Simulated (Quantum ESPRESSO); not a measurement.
# ZrS2 (P-3m1): phonons by level of theory, part 5 of 9

How much do the vibrations of ZrS2 (P-3m1) move from one level of theory to another?

Quantum ESPRESSO 7.5; DFT LDA, scalar-relativistic, plane waves, PseudoDojo norm-conserving pseudopotentials.

So far, frequency from the forces (cm⁻¹): step 14 (check by a frozen phonon, PBEsol, PseudoDojo NC) 323; step 15 (mode 4) 159.

## Step 18: Zone-centre response, PBE, PseudoDojo NC

Level of this step: DFT PBE, scalar-relativistic, plane waves, PseudoDojo norm-conserving pseudopotentials (Quantum ESPRESSO).

It starts from a fresh copy of the ground state of step 17.

Contents of ph.in:

```
phonons
&inputph
   prefix = 'x'
   outdir = './tmp'
   fildyn = 'g.dyn'
   tr2_ph = 1.0d-18
   epsil = .true.
/
0.000000000000 0.000000000000 0.000000000000
```

Started as:

```
$ OMP_NUM_THREADS=1 mpirun -n 8 ph.x -nk 8 -in ph.in > ph.out
```

Output:

```text
[banners, grids, parts of the stress and lines that vanish by symmetry left out]
[banner, memory and clock lines left out]
Program PHONON v.7.5

[...]
Exchange-correlation= PBE
                           (   1   4   3   4   0   0   0)
[...]
kinetic-energy cut-off    =      66.0000  Ry
     charge density cut-off    =     264.0000  Ry
     convergence threshold     =      1.0E-18
[...]
Exchange-correlation= PBE
                           (   1   4   3   4   0   0   0)
[...]
q = (   0.0000000   0.0000000   0.0000000 )
     13 Sym.Ops. (with q -> -q+G )
     G cutoff =  324.3446  (  38045 G-vectors)     FFT grid: ( 40, 40, 72)
     number of k points=    43
[...]
Mode symmetry, D_3d (-3m)  point group:
[...]
Dielectric constant
[...]
End of electric fields calculation
          Dielectric constant in cartesian axis
          (      10.185122155      -0.000000004       0.000000000 )
[...]
atom    2  S     Mean Z*:       -2.59916
[...]
atom    3  S     Mean Z*:       -2.59916
[...]
q = (    0.000000000   0.000000000   0.000000000 )
[...]
freq (    1) =      -0.029604 [THz] =      -0.987494 [cm-1]
     freq (    2) =      -0.029604 [THz] =      -0.987494 [cm-1]
     freq (    3) =      -0.025703 [THz] =      -0.857375 [cm-1]
     freq (    4) =       4.343203 [THz] =     144.873669 [cm-1]
     freq (    5) =       4.343203 [THz] =     144.873669 [cm-1]
     freq (    6) =       7.280700 [THz] =     242.858008 [cm-1]
     freq (    7) =       7.280700 [THz] =     242.858008 [cm-1]
     freq (    8) =       9.120748 [THz] =     304.235418 [cm-1]
     freq (    9) =       9.552713 [THz] =     318.644213 [cm-1]
[...]
Mode symmetry, D_3d (-3m)  point group:
     freq (   1-   2) =         -1.0  [cm-1]   --> E_u  L_3'       I
     freq (   3-   3) =         -0.9  [cm-1]   --> A_2u L_2'       I
     freq (   4-   5) =        144.9  [cm-1]   --> E_u  L_3'       I
     freq (   6-   7) =        242.9  [cm-1]   --> E_g  L_3        R
     freq (   8-   8) =        304.2  [cm-1]   --> A_1g L_1        R
     freq (   9-   9) =        318.6  [cm-1]   --> A_2u L_2'       I
```

Run time: 6.3 min. Hardware: 8 MPI ranks of Arm Neoverse V1, shared host.

This step gave:

```
miss of the charge sum rule                                       : 0.04845 e
largest acoustic frequency at the zone centre before the sum rule : -0.99 cm⁻¹
highest optical zone-centre mode (no LO-TO term)                  : 318.6 cm⁻¹
lowest optical zone-centre mode                                   : 144.9 cm⁻¹
mean high-frequency dielectric constant                           : 7.994
largest Born charge in size (third of the trace)                  : 5.187 e
```

Born charge (rows field, columns displacement), before the sum rule (e), principal values of the symmetric part by kind of site:

| atom | atoms with these values | low | middle | high | mean |
| --- | --- | --- | --- | --- | --- |
| Zr1 | 1 | 1.41 | 7.08 | 7.08 | 5.19 |
| S2 | 2 | -3.56 | -3.56 | -0.71 | -2.61 |

In full for Zr1:

```
7.08 0.00 0.00
0.00 7.08 0.00
0.00 0.00 1.41
```

The acoustic modes at Γ come out as far as 1.0 cm⁻¹ from zero, where they should vanish, a small numerical error; the Born charges miss their sum rule by 0.048 e, which is fair.

## Step 19: Zone-centre analysis, PBE, PseudoDojo NC

Contents of dynmat.in:

```
&input
   fildyn = 'g.dyn'
   asr = 'crystal'
   fileig = 'dynmat.eig'
   lperm = .true.
/
```

Started as:

```
$ dynmat.x -in dynmat.in > dynmat.out
```

Output:

```text
[banners, grids, parts of the stress and lines that vanish by symmetry left out]
[banner, memory and clock lines left out]
Program DYNMAT v.7.5

     Reading Dynamical Matrix from file g.dyn
     ...Force constants read
     ...epsilon and Z* read
     Acoustic Sum Rule: || Z*(ASR) - Z*(orig)|| =    3.957815E-02
     Acoustic Sum Rule: ||dyn(ASR) - dyn(orig)||=    1.464621E-05
     A direction for q was not specified:TO-LO splitting will be absent

     Polarizability (A^3 units)
     multiply by 0.300195 for Clausius-Mossotti correction
        57.062850   -0.000000   -0.000000
        -0.000000   57.062850   -0.000000
[...]
IR activities are in (D/A)^2/amu units

# mode   [cm-1]    [THz]      IR
    1     -0.00   -0.0000    0.0000
    2      0.00    0.0000    0.0000
[...]
8    304.24    9.1207    0.0000
    9    318.64    9.5526    1.2223

Electronic dielectric permittivity tensor (relative, adimensional)
[...]
... with zone-center polar mode contributions
[...]
-0.000000   50.290221   -0.000000
         0.000000   -0.000000    3.939214

[end of the log left out, with the tail of the file of modes that dynmat.x writes under the same name]
```

It took 0.45 s on 1 thread.

Numbers from this step:

* mean static dielectric constant: 34.84

Unit eigenvectors of the mass-weighted matrix after the sum rule; no LO-TO term. The modes at Γ (shares of kinetic energy by element, %):

| mode | frequency (cm⁻¹) | symmetry | Zr % | S % |
| --- | --- | --- | --- | --- |
| 1 | 0.0 | acoustic | 59 | 41 |
| 2 | 0.0 | acoustic | 59 | 41 |
| 3 | 0.0 | acoustic | 59 | 41 |
| 4 | 144.9 | Eu | 41 | 59 |
| 5 | 144.9 | Eu | 41 | 59 |
| 6 | 242.9 | Eg | 0 | 100 |
| 7 | 242.9 | Eg | 0 | 100 |
| 8 | 304.2 | A1g | 0 | 100 |
| 9 | 318.6 | A2u | 41 | 59 |

With PBE and PseudoDojo NC the highest optical mode lies at 319 cm⁻¹, -2.3 % from the first level, in a cell 23.3 % larger.

## Step 20: A frozen mode, PBE, PseudoDojo NC

The atoms are moved along one mode, by 0.015 Å at most in any Cartesian component, and the restoring forces give its frequency without the response code: a check of the response kernel of this functional.

Contents of frozen.in:

```
&control
   calculation = 'scf'
   prefix = 'x'
   outdir = './tmp'
   pseudo_dir = './pseudo'
   tprnfor = .true.
/
&system
   ibrav = 0
   nat = 3
   ntyp = 2
   ecutwfc = 66.0
   occupations = 'fixed'
   nbnd = 14
/
&electrons
   conv_thr = 1.0d-11
   mixing_beta = 0.7
   electron_maxstep = 100
/
ATOMIC_SPECIES
 Zr     91.2240  Zr.upf
 S      32.0600  S.upf
CELL_PARAMETERS angstrom
     3.685380719    0.000000000    0.000000000
    -1.842690358    3.191633326    0.000000000
     0.000000000    0.000000000    6.637171543
ATOMIC_POSITIONS crystal
 Zr     0.000000000   0.000000000   0.001588508
 S      0.666666667   0.333333333   0.779435461
 S      0.333333333   0.666666667   0.216044541
K_POINTS automatic
 9 9 4 0 0 0
```

Started as:

```
$ OMP_NUM_THREADS=1 mpirun -n 8 pw.x -nk 8 -in frozen.in > frozen.out
```

Output:

```text
[banners, grids, parts of the stress and lines that vanish by symmetry left out]
[banner, memory and clock lines left out]
Program PWSCF v.7.5

[...]
kinetic-energy cutoff     =      66.0000  Ry
     charge density cutoff     =     264.0000  Ry
     scf convergence threshold =      1.0E-11
[...]
Exchange-correlation= PBE
                           (   1   4   3   4   0   0   0)
[...]
6 Sym. Ops. (no inversion) found
[...]
number of k points=    43
[...]
End of self-consistent calculation
[...]
highest occupied, lowest unoccupied level (ev):     5.2770    6.4194
!    total energy              =    -145.60005763 Ry
[...]
convergence has been achieved in  14 iterations
[...]
atom    1 type  1   force =     0.00000000    0.00000000   -0.01396556
     atom    2 type  2   force =     0.00000000    0.00000000    0.00697053
     atom    3 type  2   force =     0.00000000    0.00000000    0.00699503
     Total force =     0.017104     Total SCF correction =     0.000003

     XML data file, charge density, pseudopotentials, collected wavefunctions
```

It took 13 s on 8 MPI ranks; 1.7 min of CPU time.

Read from the output:

- gap on the k-mesh: 1.142 eV
- frequency from the forces: 318.6 cm⁻¹
- frequency from linear response: 318.6 cm⁻¹

The forces give 318.6 cm⁻¹ against 318.6 cm⁻¹ from linear response after the sum rule.

## Step 21: A frozen mode, PBE, PseudoDojo NC

The atoms are moved along one mode, by 0.015 Å at most in any Cartesian component, and the restoring forces give its frequency without the response code: a check of the response kernel of this functional.

frozen.in, as its differences from that of step 20:

```diff
@@ -28,5 +28,5 @@
 ATOMIC_POSITIONS crystal
- Zr     0.000000000   0.000000000   0.001588508
- S      0.666666667   0.333333333   0.779435461
- S      0.333333333   0.666666667   0.216044541
+ Zr    -0.000568343   0.003303557   0.000000000
+ S      0.667475145   0.328633545   0.781695460
+ S      0.334141811   0.661966879   0.218304540
 K_POINTS automatic
```

Output:

```text
[banners, grids, parts of the stress and lines that vanish by symmetry left out]
[banner, memory and clock lines left out]
Program PWSCF v.7.5

[...]
kinetic-energy cutoff     =      66.0000  Ry
     charge density cutoff     =     264.0000  Ry
     scf convergence threshold =      1.0E-11
[...]
Exchange-correlation= PBE
                           (   1   4   3   4   0   0   0)
[...]
number of k points=   163
[...]
End of self-consistent calculation
[...]
highest occupied, lowest unoccupied level (ev):     5.2622    6.4216
!    total energy              =    -145.60028231 Ry
[...]
convergence has been achieved in  14 iterations
[...]
atom    1 type  1   force =     0.00227054   -0.00292597    0.00000785
     atom    2 type  2   force =    -0.00131947    0.00141580   -0.00020714
     atom    3 type  2   force =    -0.00095106    0.00151017    0.00019929
     Total force =     0.004553     Total SCF correction =     0.000007

     XML data file, charge density, pseudopotentials, collected wavefunctions
```

It took 41 s on 8 MPI ranks; 5.5 min of CPU time.

This step gave:

* gap on the k-mesh: 1.159 eV
* frequency from the forces: 145.8 cm⁻¹
* frequency from linear response: 144.9 cm⁻¹

The forces give 145.8 cm⁻¹ against 144.9 cm⁻¹ from linear response after the sum rule.

## Step 22: Relaxation, PBE+D3(BJ), GBRV ultrasoft

The potential files change with the level, under the same file names as before.

This step: DFT PBE+D3(BJ), scalar-relativistic, plane waves, GBRV ultrasoft pseudopotentials (Quantum ESPRESSO 7.5).

Contents of relax.in:

```
&control
   calculation = 'vc-relax'
   prefix = 'x'
   outdir = './tmp'
   pseudo_dir = './pseudo'
   tprnfor = .true.
   tstress = .true.
   forc_conv_thr = 2.0d-05
   etot_conv_thr = 1.0d-07
   nstep = 40
/
&system
   ibrav = 0
   nat = 3
   ntyp = 2
   ecutwfc = 48
   ecutrho = 288.0
   occupations = 'fixed'
   nbnd = 14
   vdw_corr = 'grimme-d3'
   dftd3_version = 4
   dftd3_threebody = .false.
/
&electrons
   conv_thr = 1.0d-11
   mixing_beta = 0.7
   electron_maxstep = 100
/
&ions
/
&cell
   press_conv_thr = 0.2
/
ATOMIC_SPECIES
 Zr     91.2240  Zr.upf
 S      32.0600  S.upf
CELL_PARAMETERS angstrom
     3.596063989    0.000000000    0.000000000
    -1.798031992    3.114282769    0.000000000
     0.000000000    0.000000000    5.652541887
ATOMIC_POSITIONS crystal
 Zr     0.000000000   0.000000000   0.000000000
 S      0.666666667   0.333333333   0.743139567
 S      0.333333333   0.666666667   0.256860433
K_POINTS automatic
 12 12 6 0 0 0
```

Started as:

```
$ OMP_NUM_THREADS=1 mpirun -n 8 pw.x -nk 8 -in relax.in > relax.out
```

Output:

```text
[banners, grids, parts of the stress and lines that vanish by symmetry left out]
[banner, memory and clock lines left out]
Program PWSCF v.7.5

[...]
kinetic-energy cutoff     =      48.0000  Ry
     charge density cutoff     =     288.0000  Ry
     scf convergence threshold =      1.0E-11
[...]
energy convergence thresh.=      1.0E-07
     force convergence thresh. =      2.0E-05
     press convergence thresh. =      2.0E-01
     Exchange-correlation=  SLA  PW   PBX  PBC
                           (   1   4   3   4   0   0   0)
[...]
12 Sym. Ops., with inversion, found
[...]
number of k points=   100
[...]
End of self-consistent calculation
[...]
highest occupied, lowest unoccupied level (ev):     8.3301    8.9189
!    total energy              =    -147.76795339 Ry
[...]
convergence has been achieved in  19 iterations
[...]
charge density cutoff     =     288.0000  Ry
     scf convergence threshold =      1.0E-13
[...]
press convergence thresh. =      2.0E-01
     Exchange-correlation=  SLA  PW   PBX  PBC
                           (   1   4   3   4   0   0   0)
[...]
12 Sym. Ops., with inversion, found
[...]
number of k points=   100
[...]
End of self-consistent calculation
[...]
highest occupied, lowest unoccupied level (ev):     7.8735    8.5326
!    total energy              =    -147.76911245 Ry
[...]
convergence has been achieved in  25 iterations
[...]
atom    1 type  1   force =    -0.00000000    0.00000000   -0.00000000
     atom    2 type  2   force =    -0.00000000    0.00000000   -0.00000925
     atom    3 type  2   force =     0.00000000   -0.00000000    0.00000925
     Total force =     0.000013     Total SCF correction =     0.000000
[...]
total   stress  (Ry/bohr**3)                   (kbar)     P=        0.02
[...]
XML data file, charge density, pseudopotentials, collected wavefunctions
```

Run time: 2.4 min. Hardware: 8 MPI ranks; 19 min of CPU time.

The steps of the relaxation:

| step | energy less that of the first step (eV) | largest force (eV/Å) | pressure (GPa) | volume (Å³) |
| --- | --- | --- | --- | --- |
| 1 | 0.0000 | 0.2843 | 2.88 | 63.30 |
| 2 | -0.0131 | 0.0355 | 0.94 | 64.24 |
| 3 | -0.0147 | 0.0580 | 0.14 | 64.70 |
| 4 | -0.0149 | 0.0606 | 0.03 | 64.81 |
| 5 | -0.0151 | 0.0519 | -0.01 | 64.90 |
| 6 | -0.0154 | 0.0339 | -0.02 | 65.01 |
| 7 | -0.0155 | 0.0085 | 0.00 | 65.13 |
| 8 | -0.0155 | 0.0024 | 0.01 | 65.16 |
| 9 | -0.0156 | 0.0012 | 0.02 | 65.19 |
| 10 | -0.0156 | 0.0037 | 0.03 | 65.23 |
| 11 | -0.0157 | 0.0047 | 0.03 | 65.28 |
| 12 | -0.0157 | 0.0031 | 0.01 | 65.36 |
| 13 | -0.0157 | 0.0014 | 0.01 | 65.36 |
| 14 | -0.0157 | 0.0003 | 0.00 | 65.36 |
| 15 | -0.0158 | 0.0002 | 0.00 | 65.36 |

| conventional cell, symmetrised | before | after | change |
| --- | --- | --- | --- |
| a (Å) | 3.596 | 3.633 | +1.0 % |
| b (Å) | 3.596 | 3.633 | +1.0 % |
| c (Å) | 5.653 | 5.717 | +1.1 % |
| volume (Å³/atom) | 21.10 | 21.79 | +3.3 % |

The relaxed structure:

```
CELL_PARAMETERS angstrom
3.63344 0.00000 0.00000
-1.81672 3.14666 0.00000
0.00000 0.00000 5.71703
ATOMIC_POSITIONS crystal
Zr 0.00000 0.00000 0.00000
S 0.66667 0.33333 0.74457
S 0.33333 0.66667 0.25543
```

Read from the output:

```
volume per atom   : 21.79 Å³
pressure          : 0.001667 GPa
gap on the k-mesh : 0.6591 eV
```

The volume changes by +3.3 % from the cell with which this run began.

## Step 23: Self-consistent run for the response, PBE+D3(BJ), GBRV ultrasoft

Contents of scf.in:

```
&control
   calculation = 'scf'
   prefix = 'x'
   outdir = './tmp'
   pseudo_dir = './pseudo'
   tprnfor = .true.
   tstress = .true.
/
&system
   ibrav = 0
   nat = 3
   ntyp = 2
   ecutwfc = 40.0
   ecutrho = 240.0
   occupations = 'fixed'
   nbnd = 14
   vdw_corr = 'grimme-d3'
   dftd3_version = 4
   dftd3_threebody = .false.
/
&electrons
   conv_thr = 1.0d-12
   mixing_beta = 0.7
   electron_maxstep = 100
/
ATOMIC_SPECIES
 Zr     91.2240  Zr.upf
 S      32.0600  S.upf
CELL_PARAMETERS angstrom
     3.633444873    0.000000000    0.000000000
    -1.816722435    3.146655564    0.000000000
     0.000000000    0.000000000    5.717029818
ATOMIC_POSITIONS crystal
 Zr     0.000000000   0.000000000   0.000000000
 S      0.666666667   0.333333333   0.744567140
 S      0.333333333   0.666666667   0.255432860
K_POINTS automatic
 9 9 4 0 0 0
```

Started as:

```
$ OMP_NUM_THREADS=1 mpirun -n 8 pw.x -nk 8 -in scf.in > scf.out
```

Output:

```text
[banners, grids, parts of the stress and lines that vanish by symmetry left out]
[banner, memory and clock lines left out]
Program PWSCF v.7.5

[...]
kinetic-energy cutoff     =      40.0000  Ry
     charge density cutoff     =     240.0000  Ry
     scf convergence threshold =      1.0E-12
[...]
Exchange-correlation=  SLA  PW   PBX  PBC
                           (   1   4   3   4   0   0   0)
[...]
12 Sym. Ops., with inversion, found
[...]
number of k points=    43
[...]
End of self-consistent calculation
[...]
highest occupied, lowest unoccupied level (ev):     7.8741    8.5715
!    total energy              =    -147.76899090 Ry
[...]
convergence has been achieved in  16 iterations
[...]
atom    1 type  1   force =     0.00000000    0.00000000    0.00000000
     atom    2 type  2   force =     0.00000000   -0.00000000   -0.00000724
     atom    3 type  2   force =     0.00000000    0.00000000    0.00000724
     Total force =     0.000010     Total SCF correction =     0.000000
[...]
total   stress  (Ry/bohr**3)                   (kbar)     P=        0.05
[...]
XML data file, charge density, pseudopotentials, collected wavefunctions
```

The job ended after 8 s (8 MPI ranks; 63 s of CPU time).

Numbers from this step:

- pressure: 0.005000 GPa
- gap on the k-mesh: 0.6974 eV

(Continued in part 6 of 9.)

[Host names and launcher messages were left out of these logs when they were recorded.]

[Logs are printed without paths, hosts, clocks, repeated set-up lines and the standing remarks that a program may print on its own settings, such as how far it seeks lower states.]

[Hosts, paths, dates, database ids (printed as entryN), source tags and the programs' standing remarks are cut or masked in the printed files.]
